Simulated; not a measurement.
## ZnNi (Pm-3m): vibrational entropy S against temperature, fitted and tested on a withheld row

The database entry behind the starting cell is an old determination (1936), so it need not match the best structure at ambient conditions.

System: ZnNi (Pm-3m), 1 Zn and 1 Ni in the cell. Cell as run: a = 2.806, b = 2.806, c = 2.806 Å, angles 90.0, 90.0, 90.0°, 2 atoms. From the study “ZnNi (Pm-3m): from the cell to its phonons”.

Method: DFT LDA, scalar-relativistic, plane waves, PAW. Settings shared by all rows: cutoff 420 eV, 16×16×16 k-mesh, 4×4×4 q-mesh, Methfessel-Paxton occupations, smearing width 0.15 eV. The program's warnings: eigensolver not converged. The phonon runs are without spin polarisation, although Ni often carries a moment. A phonon run warned that its eigensolver left some bands unconverged in a pass. These are harmonic frequencies at zero temperature: anharmonic shifts, linewidths and thermal expansion are left out.

Harmonic thermodynamic functions per atom, from the density of states. Interpolated from a 4×4×4 q mesh.

Results; the value marked ? is withheld:

```csv
temperature (K),vibrational entropy S (J/mol-atom/K)
0,0.00
50,2.17
100,8.73
200,21.29
300,30.34
400,?
500,42.50
600,46.95
700,50.73
800,54.02
900,56.93
1000,59.54
```

**Question.** Fit the rows given and predict the vibrational entropy S at temperature = 400 K.

**Law.** At high temperature the harmonic entropy is S = 3R [ln(T/θ₀) + 1] + b/T², with kθ₀ the geometric mean of ħω, so S − 3R ln T is a straight line in 1/T² (3R = 24.943 J/(mol K), T in K). Only rows from 300 K up are used. In symbols, S − 3R ln T = c0 + c1 (10⁴/T²), with vibrational entropy S in J/mol-atom/K.

**Fit.** Least squares on 7 rows: the means are 0.0338953 for 10⁴/T² and -112.565 for S − 3R ln T; the sums about the means are Sxx = 0.00758787 and Sxy = 0.0623777. So c1 = Sxy/Sxx = 8.2207 and c0 = -112.565 − c1 × 0.0338953 = -112.844.

| temperature (K) | 10⁴/T² | S − 3R ln T | computed | fit | computed − fit |
| --- | --- | --- | --- | --- | --- |
| 300 | 0.11111 | -111.9317 | 30.34 | 30.341 | -0.001 |
| 500 | 0.04 | -112.5135 | 42.50 | 42.498 | 0.002 |
| 600 | 0.027778 | -112.6112 | 46.95 | 46.946 | 0.004 |
| 700 | 0.020408 | -112.6762 | 50.73 | 50.730 | 0.000 |
| 800 | 0.015625 | -112.7169 | 54.02 | 54.021 | -0.001 |
| 900 | 0.012346 | -112.7449 | 56.93 | 56.932 | -0.002 |
| 1000 | 0.01 | -112.7629 | 59.54 | 59.541 | -0.001 |

The intercept is 3R (1 − ln θ₀), so θ₀ = exp(1 − c0/3R) = 251 K, or 174 cm⁻¹.

**Prediction.** At temperature = 400 K, 10⁴/T² = 0.0625, the fit gives S − 3R ln T = -112.3302, so the law predicts 37.117 J/mol-atom/K. The computed value is 37.12 J/mol-atom/K, within one unit of its last digit of the prediction. The row lies between fitted rows, so this is an interpolation.

Cost of the run (DFPT phonons, LDA, ZnNi, 2 atoms, k-mesh 16×16×16, cutoff 420 eV, q-mesh 4×4×4): 18 min of wall time on 4 threads of Arm Neoverse N1, shared host.

[Logs are printed without paths, hosts, clocks, repeated set-up lines and the standing remarks that a program may print on its own settings, such as how far it seeks lower states.]

[Hosts, paths, dates, database ids (printed as entryN), source tags and the programs' standing remarks are cut or masked in the printed files.]
